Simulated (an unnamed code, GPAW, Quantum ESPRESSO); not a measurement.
# Monolayer HgI2: surface electronic structure

Aim: the bands that angle-resolved photoemission would see on monolayer HgI2, and the vacuum level. Spin–orbit coupling is left out of the bands unless a step names it.

Calculated with the unnamed code, Quantum ESPRESSO 7.5 and GPAW 26.7.0; DFT, LDA, plane-wave PAW, default files, scalar-relativistic, in the first sound run; inputs show where later runs differ.

### Step 1. Starting point

It takes space group Cmc2_1 (No. 36, orthorhombic). The conventional cell has a = 4.734 Å, b = 7.408 Å, c = 13.943 Å, α = 90.00°, β = 90.00°, γ = 90.00°. Hg has 2 I at 2.63 Å nearest. I has 1 Hg at 2.63 Å nearest. Nearest to I lie 1 Hg at 2.63 Å. Farther neighbours and most contacts between anions are not listed.

Coordinates:

```cif
data_structure
_symmetry_space_group_name_H-M 'Cmc2_1'
_symmetry_Int_Tables_number 36
_cell_length_a 4.7336
_cell_length_b 7.4083
_cell_length_c 13.9430
_cell_angle_alpha 90.000
_cell_angle_beta 90.000
_cell_angle_gamma 90.000
_cell_volume 488.95
loop_
_atom_site_label
_atom_site_type_symbol
_atom_site_symmetry_multiplicity
_atom_site_Wyckoff_symbol
_atom_site_fract_x
_atom_site_fract_y
_atom_site_fract_z
_atom_site_occupancy
Hg1 Hg 4 a 0.50000 0.84140 0.49610 1
I1 I 4 a 0.50000 0.09310 0.62890 1
I2 I 4 a 0.50000 0.58940 0.36320 1
```

### Step 2. The crystal that the slab is cut from

The crystal itself, as given and without relaxation, is the reference for what the surface changes.

The input, input.yaml:

```yaml
crystal:
  lattice:
    - [2.3668, -3.70415, 0.0]
    - [2.3668, 3.70415, 0.0]
    - [0.0, 0.0, 13.943]
  atoms:
    - { symbol: Hg, position: [0.3414, 0.6586, 0.5039] }
    - { symbol: Hg, position: [0.6586, 0.3414, 0.0039] }
    - { symbol: I, position: [0.5931, 0.4069, 0.3711] }
    - { symbol: I, position: [0.4069, 0.5931, 0.8711] }
    - { symbol: I, position: [0.0894, 0.9106, 0.6368] }
    - { symbol: I, position: [0.9106, 0.0894, 0.1368] }
kpoints:
  mp_grid: { grid: [8, 8, 2] }
scf:
  occupations: { method: fermi_dirac, width: 0.02 }
  n_extra_bands: 14
hamiltonian:
  xc: lda
  pseudopotentials: { kind: paw }
output:
  forces: true
  stress: true
  efg: { contact_densities: true }
  dos:
    projected: true
    de: 0.05
    e_range: [-30, 12]
    nscf_kmesh: { grid: [10, 10, 4] }
```

On the command line:

```bash
$ dft run input.yaml --threads 8 --pin off --max-ram 14336MiB --backend cpu --events-out ev --progress --plain --runs-dir out
```

Numbers of over 12 decimals in the logs are rounded to 6 here.

The log of the run:

```text
scf.n_extra_bands = 14 over 54 filled bands (N_el = 108.0): the run solves 68 bands
I, Hg: output.efg is read without spin–orbit coupling, which moves field gradients at and beside such atoms by some per cent and up to a factor of two; PAW files take it under magnetization.noncollinear and magnetization.spin_orbit
Engine: dft, aarch64-unknown-linux-gnu
Pseudopotentials: kind: paw
Pseudopotential: Hg, paw, valence charge 20, recommended cutoff 420 eV (normal), Hg.paw
Pseudopotential: I, paw, valence charge 17, recommended cutoff 420 eV (normal), I.paw
Functional definition: SPW92
  exchange = slater_x
  correlation = pw_c
Crystal: 6 atoms, lattice volume = 244.476 Å³
Basis set: ecut = 420 eV, 4801 PW (Γ)
Bands: 68, of which v1, the nominal top of the filled ones, is band 54 counted from 1 (53 counted from 0)
Symmetry: 4 space group operations
Space group: Cmc21 (ITA 36), of the structure as read, at distance tolerance 6.3e-5 Å
k-points: 42 of 128
Non-local potential: Hg, projectors of the file, l = 0: 3, l = 1: 2, l = 2: 2, l = 3: 1
Non-local potential: I, projectors of the file, l = 0: 2, l = 1: 2, l = 2: 2, l = 3: 2
PAW form: soft (Blöchl's): semilocal exchange-correlation on the pseudo side does not see the compensation charge
PAW frozen core: Hg, regenerated for the run's functional, and the local potential with it (the file was generated under x = pbe(κ = 0.804, μ = 0.219515), c = pbe(β = 0.066725))
PAW frozen core: I, regenerated for the run's functional, and the local potential with it (the file was generated under x = pbe(κ = 0.804, μ = 0.219515), c = pbe(β = 0.066725))
PAW one-centre angular grid: Hg, 590 points (default); XC on 64 Gauss nodes
PAW one-centre angular grid: I, 590 points (default); XC on 64 Gauss nodes
Initial density: superposition of atomic densities (neutral atoms: chi_scale 0, normalization atom), corrected by the library's trained network
Initial wavefunctions: pseudopotential atomic-orbital guess
Functional: x = slater, c = lda
SCF iter   1: F=—  HF=-56469.539049 eV  |F-HF|=—  |Δ(HF+E_count)|=         —  Δρ=4.19e-3  dr2=2.13e-2  ethr=1.77e-3  ⟨swp⟩=8.4  Hψ=13320  notcnv=0  defer=53
preconditioner: auto → Resta (q_TF=auto, 2.381 Å⁻¹)  ε∞=3.4  [insulator: Δε(μ)=1.874 eV  Ē_g=11.118 eV  σ=0.020 eV  W_gap=1.00  n_scr=52 (ndim 8)  ℏωp=17.1 eV  f_vac=0.169  D(μ)=0.00/eV (n_scr^D=0)  ε∞_Penn≈3.4]
SCF iter   2: F=—  HF=-56469.536509 eV  |F-HF|=—  |Δ(HF+E_count)|=   2.54e-3  Δρ=2.19e-3  dr2=7.82e-3  ethr=1.97e-5  ⟨swp⟩=2.6  Hψ=4710  notcnv=0  defer=329
SCF iter   3: F=—  HF=-56469.535546 eV  |F-HF|=—  |Δ(HF+E_count)|=   9.63e-4  Δρ=5.05e-4  dr2=1.19e-3  ethr=7.24e-6  ⟨swp⟩=2.2  Hψ=3247  notcnv=0  defer=329
SCF iter   4: F=—  HF=-56469.535349 eV  |F-HF|=—  |Δ(HF+E_count)|=   1.97e-4  Δρ=1.61e-4  dr2=1.05e-4  ethr=1.10e-6  ⟨swp⟩=2.0  Hψ=3367  notcnv=0  defer=329
SCF iter   5: F=—  HF=-56469.535354 eV  |F-HF|=—  |Δ(HF+E_count)|=   4.92e-6  Δρ=4.67e-5  dr2=7.15e-6  ethr=9.76e-8  ⟨swp⟩=2.0  Hψ=2956  notcnv=0  defer=329
SCF iter   6: F=—  HF=-56469.535593 eV  |F-HF|=—  |Δ(HF+E_count)|=   2.39e-4  Δρ=1.34e-5  dr2=7.25e-7  ethr=6.62e-9  ⟨swp⟩=2.0  Hψ=3655  notcnv=0  defer=329
SCF iter   7: F=-56469.535594 eV  HF=-56469.535594 eV  |F-HF|=1.43e-8  |Δ(HF+E_count)|=   4.06e-7  Δρ=3.43e-6  dr2=4.21e-8  ethr=9.26e-11  ⟨swp⟩=13.5  Hψ=14963  notcnv=0
SCF 1 converged in 7 iterations: F = -56469.535594 eV  dr2 = 4.21e-8
  greatest PAW one-centre occupation: 1.000 electrons in one spin orbital (limit 2), on the I atom at site 3 (counted from 0), in its partial waves of l = 2
NSCF: frozen V_eff on 93 k-points
SCF converged after 7 iterations
Free energy (F): -56469.535594 eV
Harris-Foulkes:  -56469.535594 eV  (|F-HF|=1.43e-8)
Internal energy: -56469.535594 eV  (E = F + TS)
E sigma→0 (E₀):  -56469.535594 eV
Fermi energy:    5.736578 eV
--- Per-component energies (eV) ---
  E_band       = -2690.746364
  E_kinetic    = 1963.807569
  E_local      = -16247.484289  (includes V_loc(G=0)·N_el)
  E_nonlocal   = -182.311594
  E_hartree    = 7689.864602
  E_xc         = -943.826541
  E_vxc        = -1034.282115  (∫ρ·V_xc dr)
  E_paw        = -37948.269570  (= ΣΔE_a)
  E_vpaw       = -2570.212103  (= ΣTr[D̂ρ^β])
  E_aug_tail   = 0.001915  (compensation charges beyond the density's cutoff)
  E_ewald      = -10805.594733
  E_core_change = 4.277046  (= ΣΔE_core)
  E_smearing   = -0.000000  (= −TS)
  E_closure    = 0.000000  (closes the sum)
  Σ components = -56469.535594   (vs F -56469.535594, Δ=0.00e0)
--- Forces (eV/Å), atoms counted from 1 ---
  atom   1  Hg     0.00000000     0.00696421     0.00248747
  atom   2  Hg     0.00000000    -0.00696421     0.00248747
  atom   3  I      0.00000000    -0.02959024     0.12053796
  atom   4  I      0.00000000     0.02959024     0.12053796
  atom   5  I      0.00000000    -0.02981729    -0.12302416
  atom   6  I      0.00000000     0.02981729    -0.12302416
  max |Σ_I F_I| component: 2.54e-6 eV/Å
--- Stress (GPa, compression-positive) ---
       -1.179970       0.000000       0.000000
        0.000000      -1.350543       0.000000
        0.000000       0.000000      -1.721927
  P = ⅓ Tr σ = -1.4175 GPa (-14.175 kbar)
--- PAW observables at the nuclei: V_zz in 10²¹ V/m², potentials from the cell's mean, atoms counted from 1 ---
  atom   1  Hg V_zz =   -42.332988   η = 0.0538   by run symmetry: allowed
            electrostatic potential = -16785.545696 V   contact ρ = 14075426.574472 e/Å³
  atom   2  Hg V_zz =   -42.332988   η = 0.0538   by run symmetry: allowed
            electrostatic potential = -16785.545696 V   contact ρ = 14075426.574472 e/Å³
  atom   3  I  V_zz =   +73.110109   η = 0.0372   by run symmetry: allowed
            electrostatic potential = -8886.865961 V   contact ρ = 1597669.283473 e/Å³
  atom   4  I  V_zz =   +73.110109   η = 0.0372   by run symmetry: allowed
            electrostatic potential = -8886.865961 V   contact ρ = 1597669.283473 e/Å³
  atom   5  I  V_zz =   +71.247923   η = 0.1017   by run symmetry: allowed
            electrostatic potential = -8886.853005 V   contact ρ = 1597668.650438 e/Å³
  atom   6  I  V_zz =   +71.247923   η = 0.1017   by run symmetry: allowed
            electrostatic potential = -8886.853005 V   contact ρ = 1597668.650438 e/Å³
--- Band table (eV; the first three rows and the last of 42) ---
  k-point 0: bands = [... 50 lower, 4.6176, 4.6574, 4.6795, 4.7252, 6.8145, 7.9665, 8.7875, 8.9109, ... 10 higher]
  k-point 1: bands = [... 50 lower, 4.6391, 4.6391, 4.7804, 4.7804, 7.3944, 7.3944, 8.8707, 8.8707, ... 10 higher]
  k-point 2: bands = [... 50 lower, 4.4438, 4.5802, 4.6207, 4.7493, 7.0832, 7.8901, 9.1308, 9.2756, ... 10 higher]
  k-point 41: bands = [... 50 lower, 4.3150, 4.3150, 4.3690, 4.3690, 6.9289, 6.9289, 9.3899, 9.3899, ... 10 higher]
```

Run time: 53 s. Hardware: 8 threads of Arm Neoverse N1, shared host; peak memory 1.6 GiB; 6.8 min of CPU time.

Reading the cycles: dr2 is the Hartree energy of the density residual (eV), the measure of convergence; HF is the Harris–Foulkes estimate of the energy, which meets the free energy F at convergence.

This step gave:

```yaml
free_energy: -56469.5356 eV
fermi_energy: 5.737 eV
symmetry_operations: 4
pressure: -1.417 GPa
gap_on_the_k_mesh: 1.889 eV
zero_of_energy: valence-band maximum
share_of_occupied_states_in_no_projected_shell: 0.0084 of the occupied states in the window
```

The DOS has structure finer than the step of the table below, so its rows give means over 1 eV, whole bins alone (the curve runs from -13.7 to 8.14 eV). Peaks (eV: height): total -11.5: 23.1, -6.4: 25.7, -6.0: 52.0, -5.6: 71.9; I 5p -3.8: 7.99, -2.5: 6.94, -1.9: 8.97, -0.3: 14.8; Hg 5d -6.4: 19.5, -6.0: 50.2, -5.6: 71.2; I 5s -11.9: 11.4, -11.5: 22.7; Hg 6s -3.8: 9.37, 2.5: 3.82.

* holds the states left over by the projection beside any projected weight of its own. Table of DOS by E, zero at the valence-band maximum; means over each step; values in states/eV/cell:

```
E (eV)  total     I 5p    Hg 5d     I 5s    Hg 6s   Hg 6p*
   -13      0        0        0        0        0        0
   -12   6.18   0.0488    0.246     5.62    0.253   0.0123
   -11   1.82   0.0116  0.00982     1.79  0.00288  0.00638
   -10      0        0        0        0        0        0
    -9      0        0        0        0        0        0
    -8      0        0        0        0        0        0
    -7  0.451   0.0611    0.357   0.0283  0.00159  0.00253
    -6   18.3    0.818     17.1    0.295   0.0549   0.0332
    -5   1.29  0.00990     1.27  0.00295   4.8e-4   3.8e-4
    -4   3.99     1.54    0.465    0.121     1.84   0.0160
    -3  0.730    0.693  0.00640  0.00390  0.00793   0.0192
    -2   6.11     5.79   0.0732   0.0247   0.0315    0.190
    -1   7.51     7.10    0.205   0.0165   0.0613    0.136
     0   5.66     5.38    0.164  0.00425   0.0625   0.0439
     1      0        0        0        0        0        0
     2   1.60    0.822   0.0394   0.0266    0.619   0.0971
     3   2.40     1.23   0.0605   0.0523    0.933    0.119
     4   1.17   0.0222   5.4e-4   4.7e-4  0.00528     1.14
     5   5.46    0.163  0.00373  0.00211   0.0359     5.26
     6   1.95   0.0474   8.2e-4   2.3e-4  0.00406     1.90
     7   4.58   0.0344  0.00245  0.00144   0.0103     4.53
```

Maxima picked by a test of local sharpness, so broad peaks and shoulders can be missing; peaks within 0.45 eV of a curve's cut are left out. Valence peaks, by row:

```
photon energy (eV)  binding energy (eV)  height (% of the maximum within 13 eV)  main shell  its share (%)
              21.2                5.889                                   40.72       Hg 5d          87.19
              21.2                3.789                                   21.08        I 5p          84.78
              21.2                1.889                                   54.26        I 5p          98.55
              21.2               0.4892                                     100        I 5p          98.82
                60                5.789                                     100       Hg 5d          99.84
                60                3.839                                   7.407       Hg 5d          92.82
                60               0.4892                                   4.948       Hg 5d          54.87
              1487                11.69                                    17.5        I 5s          89.31
              1487                5.839                                     100       Hg 5d          98.27
              1487                3.789                                   13.82       Hg 5d          48.19
              1487                1.889                                   14.98        I 5p          88.96
              1487               0.4892                                   27.53        I 5p          89.42
              5415                11.69                                   28.43        I 5s          92.71
              5415                5.839                                     100       Hg 5d          97.73
              5415                3.789                                   17.22       Hg 5d          38.47
              5415                1.889                                   16.91        I 5p          88.86
              5415               0.4892                                    30.9        I 5p          89.85
              8048                11.69                                   40.66        I 5s          94.38
              8048                5.839                                     100       Hg 5d           97.1
              8048                3.789                                   20.95       Hg 6s           35.1
              8048                1.889                                    19.3        I 5p          89.06
              8048               0.4892                                   35.13        I 5p          90.44
```

The spectra weight each projected shell by its atomic cross section (Dirac–Hartree–Slater) and angular factor, for linear light with the analyser at 0° from the polarisation. Broadening, on top of any smearing of the DOS itself: a Gaussian of 0.45 eV and a Lorentzian of 0.2 eV plus 0.05 times the binding energy (full widths), Fermi edge at 77 K. Curves are cut 10 eV under the photon energy, above any shell that the free atom's threshold puts out of reach, or at the lower edge of the window: 10.5 eV at 21.2 eV, 13.7 eV at 60 eV, 13.7 eV at 1486.7 eV, 13.7 eV at 5414.7 eV and 13.7 eV at 8047.8 eV. Dipole terms alone, which is rough above 3 keV; no background, satellites or final-state effects.

Share of each shell in the spectrum's area (%), by photon energy:

| shell | 21.2 eV | 60 eV | 1486.7 eV | 5414.7 eV | 8047.8 eV |
| --- | --- | --- | --- | --- | --- |
| Hg 6s | 0.3 | 0.1 | 1.1 | 2.1 | 3.0 |
| Hg 5d | 20.7 | 94.8 | 65.2 | 58.1 | 51.6 |
| I 5s | 0.0 | 2.2 | 11.4 | 17.2 | 22.3 |
| I 5p | 78.7 | 2.9 | 22.3 | 22.5 | 23.0 |

Cross sections used, in Mb an electron:

```
shell  21.2 eV  60 eV  1486.7 eV  5414.7 eV  8047.8 eV
Hg 6s     0.13  0.013     3.3e-4     3.7e-5     1.7e-5
Hg 5d      1.9    1.6     0.0028     1.5e-4     4.7e-5
 I 5s        -  0.063     9.6e-4     8.5e-5     3.8e-5
 I 5p      1.9  0.062     7.5e-4     4.8e-5     1.8e-5
```

(Part 1 of 8 ends here.)

[Logs are printed without paths, hosts, clocks, repeated set-up lines and the standing remarks that a program may print on its own settings, such as how far it seeks lower states.]

[Hosts, paths, dates, database ids (printed as entryN), source tags and the programs' standing remarks are cut or masked in the printed files.]

[Maps of the electrostatic potential energy from the unnamed code leave out the sawtooth potential of an applied field or a dipole correction, so their vacuum need not be flat; work functions include it.]
